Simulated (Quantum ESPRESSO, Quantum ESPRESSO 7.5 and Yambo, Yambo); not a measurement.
# Quasiparticle gap of AgBr (Fm-3m) in Yambo

Aim: the G0W0 gap of AgBr (Fm-3m) on PBE, step by step.

Main program and level: Quantum ESPRESSO 7.5 and Yambo 5.3.0; PBE and many-body steps on it, plane waves.

Most raw output is cut from this account.

The database entry behind the starting cell differs from later determinations by our own check (about 0.6 % short of the room-temperature cell), so it need not match the best structure at ambient conditions.

## Step 1: Set-up

It takes space group Fm-3m (No. 225, cubic). The conventional cell has a = 5.740 Å, b = 5.740 Å, c = 5.740 Å, α = 90.00°, β = 90.00°, γ = 90.00°. Nearest to Ag lie 6 Br at 2.87 Å. Nearest to Br lie 6 Ag at 2.87 Å. Farther neighbours and most contacts between anions are not listed.

The cell and positions come from the Crystallography Open Database and are kept as given unless a step says otherwise.

## Step 2: Ground state

This step: Quantum ESPRESSO 7.5; DFT, PBE, plane waves, norm-conserving pseudopotentials.

The ground-state density comes first.

The input, pw.in:

```
&control
  calculation = 'scf'
  prefix = 'x'
  outdir = 'o'
  pseudo_dir = 'pseudo'
/
&system
  ibrav = 0
  nat = 2
  ntyp = 2
  ecutwfc = 74.0
  nbnd = 18
  force_symmorphic = .true.
/
&electrons
  conv_thr = 1e-10
  electron_maxstep = 80
  mixing_beta = 0.5
/
ATOMIC_SPECIES
  Ag 107.87 Ag.upf
  Br 79.904 Br.upf
CELL_PARAMETERS angstrom
  -0.0000000000 2.8701500000 2.8701500000
  2.8701500000 0.0000000000 2.8701500000
  2.8701500000 2.8701500000 0.0000000000
ATOMIC_POSITIONS crystal
  Ag 0.0000000000 0.0000000000 0.0000000000
  Br 0.5000000000 0.5000000000 0.5000000000
K_POINTS automatic
  6 6 6 0 0 0
```

The run is started by

```bash
$ OMP_NUM_THREADS=1 mpirun -n 4 pw.x -nk 4 -in pw.in > pw.out
```

Run time: 5.3 s. Hardware: 4 MPI ranks of Arm Neoverse V1, shared host; peak memory 0.25 GiB.

This step gave:

```
total energy               : -4647.0088 eV
gap                        : 0.6722 eV
k of the valence top       : 0, 0, -0.5
k of the conduction bottom : 0, 0, 0
least direct gap           : 2.604 eV
```

The gap is indirect, with the least direct gap 1.93 eV higher.

## Step 3: Bands along the symmetry lines

The cheap functional maps the bands first; the places of the edges decide which points the dearer methods must see.

The input, pw.in:

```
&control
  calculation = 'bands'
  prefix = 'x'
  outdir = 'o'
  pseudo_dir = 'pseudo'
/
&system
  ibrav = 0
  nat = 2
  ntyp = 2
  ecutwfc = 74.0
  nbnd = 19
  force_symmorphic = .true.
/
&electrons
  conv_thr = 1e-9
  electron_maxstep = 80
  diago_full_acc = .true.
  diago_thr_init = 5e-6
/
ATOMIC_SPECIES
  Ag 107.87 Ag.upf
  Br 79.904 Br.upf
CELL_PARAMETERS angstrom
  -0.0000000000 2.8701500000 2.8701500000
  2.8701500000 0.0000000000 2.8701500000
  2.8701500000 2.8701500000 0.0000000000
ATOMIC_POSITIONS crystal
  Ag 0.0000000000 0.0000000000 0.0000000000
  Br 0.5000000000 0.5000000000 0.5000000000
K_POINTS crystal
  50
  0.00000000 0.00000000 0.00000000 1
  0.06250000 0.00000000 0.06250000 1
  0.12500000 0.00000000 0.12500000 1
  0.18750000 0.00000000 0.18750000 1
  0.25000000 0.00000000 0.25000000 1
  0.31250000 0.00000000 0.31250000 1
  0.37500000 0.00000000 0.37500000 1
  0.43750000 0.00000000 0.43750000 1
  0.50000000 0.00000000 0.50000000 1
  0.51562500 0.03125000 0.51562500 1
  0.53125000 0.06250000 0.53125000 1
  0.54687500 0.09375000 0.54687500 1
  0.56250000 0.12500000 0.56250000 1
  0.57812500 0.15625000 0.57812500 1
  0.59375000 0.18750000 0.59375000 1
  0.60937500 0.21875000 0.60937500 1
  0.62500000 0.25000000 0.62500000 1
  0.37500000 0.37500000 0.75000000 1
  0.32812500 0.32812500 0.65625000 1
  0.28125000 0.28125000 0.56250000 1
  0.23437500 0.23437500 0.46875000 1
  0.18750000 0.18750000 0.37500000 1
  0.14062500 0.14062500 0.28125000 1
  0.09375000 0.09375000 0.18750000 1
  0.04687500 0.04687500 0.09375000 1
  0.00000000 0.00000000 0.00000000 1
  0.06250000 0.06250000 0.06250000 1
  0.12500000 0.12500000 0.12500000 1
  0.18750000 0.18750000 0.18750000 1
  0.25000000 0.25000000 0.25000000 1
  0.31250000 0.31250000 0.31250000 1
  0.37500000 0.37500000 0.37500000 1
  0.43750000 0.43750000 0.43750000 1
  0.50000000 0.50000000 0.50000000 1
  0.50000000 0.46875000 0.53125000 1
  0.50000000 0.43750000 0.56250000 1
  0.50000000 0.40625000 0.59375000 1
  0.50000000 0.37500000 0.62500000 1
  0.50000000 0.34375000 0.65625000 1
  0.50000000 0.31250000 0.68750000 1
  0.50000000 0.28125000 0.71875000 1
  0.50000000 0.25000000 0.75000000 1
  0.50000000 0.21875000 0.71875000 1
  0.50000000 0.18750000 0.68750000 1
  0.50000000 0.15625000 0.65625000 1
  0.50000000 0.12500000 0.62500000 1
  0.50000000 0.09375000 0.59375000 1
  0.50000000 0.06250000 0.56250000 1
  0.50000000 0.03125000 0.53125000 1
  0.50000000 0.00000000 0.50000000 1
```

Elapsed: 4.9 s, on 4 MPI ranks; peak memory 0.22 GiB.

Numbers from this step:

- gap: 0.6721 eV
- k of the valence top: 0.5, 0.5, 0.5
- k of the conduction bottom: 0, 0, 0
- least direct gap: 2.604 eV

The gap is 0.672 eV, as in the run before at this level.

The electronic bands at the labelled points (eV, zero at the top of the highest filled band):

| point | band 10 | band 11 | band 12 | band 13 | band 14 | band 15 | band 16 | band 17 |
| --- | --- | --- | --- | --- | --- | --- | --- | --- |
| Γ | -2.80 | -1.93 | -1.93 | -1.93 | 0.67 | 9.93 | 9.93 | 9.93 |
| halfway | -2.72 | -1.86 | -1.86 | -1.64 | 3.28 | 6.69 | 7.83 | 9.50 |
| X | -2.64 | -2.39 | -2.39 | -2.28 | 1.60 | 7.06 | 9.07 | 11.06 |
| halfway | -2.40 | -2.34 | -2.13 | -1.99 | 2.02 | 7.07 | 8.81 | 10.41 |
| U | -2.44 | -2.22 | -2.02 | -1.21 | 2.97 | 6.84 | 8.24 | 9.19 |
| jump to K | -2.44 | -2.22 | -2.02 | -1.21 | 2.97 | 6.84 | 8.24 | 9.19 |
| halfway | -2.56 | -2.06 | -1.79 | -0.21 | 3.79 | 6.49 | 7.48 | 7.82 |
| Γ | -2.80 | -1.93 | -1.93 | -1.93 | 0.67 | 9.93 | 9.93 | 9.93 |
| halfway | -2.65 | -2.31 | -0.77 | -0.77 | 2.88 | 7.17 | 8.24 | 8.24 |
| L | -2.49 | -2.15 | 0.00 | 0.00 | 3.74 | 6.59 | 6.77 | 6.77 |
| halfway | -2.48 | -2.20 | -1.20 | -0.61 | 4.50 | 5.25 | 7.84 | 7.93 |
| W | -2.37 | -2.29 | -2.29 | -1.53 | 3.79 | 7.15 | 7.68 | 7.68 |
| halfway | -2.39 | -2.38 | -2.33 | -1.77 | 2.46 | 7.16 | 8.58 | 9.12 |
| X | -2.64 | -2.39 | -2.39 | -2.28 | 1.60 | 7.06 | 9.07 | 11.06 |

## Step 4: Empty states on the mesh, 4×4×4 mesh, 316 bands

The sums over transitions need many empty states on a uniform mesh; this step solves for them.

The input, pw.in:

```
&control
  calculation = 'nscf'
  prefix = 'x'
  outdir = 'o'
  pseudo_dir = 'pseudo'
/
&system
  ibrav = 0
  nat = 2
  ntyp = 2
  ecutwfc = 74.0
  nbnd = 316
  force_symmorphic = .true.
/
&electrons
  conv_thr = 1e-9
  electron_maxstep = 80
  diago_full_acc = .true.
  diago_thr_init = 5e-6
/
ATOMIC_SPECIES
  Ag 107.87 Ag.upf
  Br 79.904 Br.upf
CELL_PARAMETERS angstrom
  -0.0000000000 2.8701500000 2.8701500000
  2.8701500000 0.0000000000 2.8701500000
  2.8701500000 2.8701500000 0.0000000000
ATOMIC_POSITIONS crystal
  Ag 0.0000000000 0.0000000000 0.0000000000
  Br 0.5000000000 0.5000000000 0.5000000000
K_POINTS automatic
  4 4 4 0 0 0
```

Run time: 31 s. Hardware: 4 MPI ranks; peak memory 0.6 GiB.

This step gave:

```yaml
gap: 0.6721 eV
k_of_the_valence_top: 0, 0, -0.5
k_of_the_conduction_bottom: 0, 0, 0
least_direct_gap: 2.604 eV
k_points_computed: 8
lowest_point_of_the_top_converged_band_above_the_valence_top: 188.1953 eV
```

On this mesh the gap is 0.672 eV.

## Step 5: Conversion and set-up

This step: Yambo 5.3.0; conversion and set-up on PBE, plane waves, norm-conserving pseudopotentials.

The states are converted to the many-body program's format and the q mesh is built.

The run is started by

```bash
$ (cd o/x.save; p2y > p2y.log; mv SAVE ../..); yambo > setup.log
```

## Step 6: Screening and self-energy, 4×4×4 mesh, 316 bands, screening to 217.7 eV

Now the one-shot GW correction: screening in the RPA, then the self-energy of the levels asked for.

This step: G0W0 on PBE, plane waves, norm-conserving pseudopotentials.

The input, gw3.in:

```
HF_and_locXC
gw0
dyson
ppa
em1d
rim_cut
RandQpts= 1000000
RandGvec= 1 RL
EXXRLvcs= 74 Ry
VXCRLvcs= 296 Ry
Chimod= "HARTREE"
% BndsRnXp
 1 | 316 |
%
NGsBlkXp= 16 Ry
% LongDrXp
 1 | 1 | 1 |
%
% GbndRnge
 1 | 316 |
%
DysSolver= "n"
ExtendOut
PPAPntXp= 27.21138 eV
% QPkrange
 3 | 3 | 12 | 15 |
 1 | 1 | 12 | 15 |
%
```

The run is started by

```bash
$ OMP_NUM_THREADS=1 mpirun -n 4 yambo -F gw3.in -J gw3 -C gw3 > gw3.log
```

Numbers from this step:

```yaml
g0w0_gap_on_the_points_computed: 1.728 eV
starting_gap_on_the_mesh: 0.6721 eV
k_of_the_valence_top: 0, 0, -0.5
k_of_the_conduction_bottom: 0, 0, 0
least_direct_g0w0_gap_on_the_computed_points: 3.845 eV
z_at_the_valence_top: 0.7979
z_at_the_conduction_bottom: 0.8265
```

The gap on the mesh goes from 0.67 eV to 1.73 eV, a correction of +1.06 eV.

Limits: finite bands, cutoff and mesh; d shell near the gap, gap tends to lie low; no spin-orbit coupling; coarse k mesh. v1 is the top filled band, c1 the lowest empty one. The levels before and after the correction (eV, zero at the valence-band top of each column):

|  | conduction bottom | valence top |
| --- | --- | --- |
| Kohn-Sham | 0.67 | 0.00 |
| G0W0 | 1.73 | 0.00 |

|  | level | energy (eV) |
| --- | --- | --- |
| Kohn-Sham | Γ v2-v1 | -1.932 |
| Kohn-Sham | Γ c1 | 0.672 |
| Kohn-Sham | Γ c2 | 9.927 |
| Kohn-Sham | (0 0 -0.5) v2-v1 | 0.000 |
| Kohn-Sham | (0 0 -0.5) c1 | 3.739 |
| Kohn-Sham | (0 0 -0.5) c2 | 6.595 |
| G0W0 | Γ v2-v1 | -2.117 |
| G0W0 | Γ c1 | 1.728 |
| G0W0 | Γ c2 | 11.153 |
| G0W0 | (0 0 -0.5) v2-v1 | 0.000 |
| G0W0 | (0 0 -0.5) c1 | 4.668 |
| G0W0 | (0 0 -0.5) c2 | 8.055 |

## Step 7: Where the time went

Times are wall times on the hardware named with each run, good to a factor of about two.

| step | time | memory (GiB) |
| --- | --- | --- |
| ground state | 5.3 s | 0.25 |
| bands along the symmetry lines | 4.9 s | 0.22 |
| empty states on the mesh | 31 s | 0.6 |

## Step 8: Summary of results

```yaml
pbe_gap: 0.67 eV, indirect
g0w0_gap_on_the_mesh: 1.73 eV
gw_settings: 4×4×4 mesh, 316 bands, screening to 217.7 eV, Godby-Needs plasmon pole
known_limits: not at the basis limit; d shell near the gap, gap tends to lie low; no spin-orbit coupling; coarse k mesh
```

G0W0 moves the gap on the mesh from 0.67 eV to 1.73 eV (+1.06 eV), with Z of 0.80 and 0.83 at the edges. Only 2 of the mesh's irreducible points were corrected, so a valley elsewhere could overtake. The dearest step here is «screening and self-energy». Bands and cutoff are finite, so the gap is not at the basis limit. The miss can reach some tenths of an eV and take either sign; the mesh is an error of its own. In the G0W0 run levels were corrected at 2 k points alone, so a gap called «on the mesh» is the least over those, and an edge elsewhere would be missed. The 4×4×4 mesh is coarse for this cell, which bears on the long-range parts of exchange and screening. A d shell, filled or nearly so, lies near the gap. One-shot GW converges very slowly in bands there, not always from below, and on a semilocal start the gap tends to come out low; starts rich in exact exchange can overshoot instead. The many-body steps are scalar-relativistic: spin-orbit coupling is not in them.

[Paths, hosts, dates, memory and timing lines, banners, echoed tables and standing remarks are left out of the program output.]

[Logs are printed without paths, hosts, clocks, repeated set-up lines and the standing remarks that a program may print on its own settings, such as how far it seeks lower states.]

[Runs of the session that timed out or met a known fault of the program may be left out.]

[Hosts, paths, dates, database ids (printed as entryN), source tags and the programs' standing remarks are cut or masked in the printed files.]
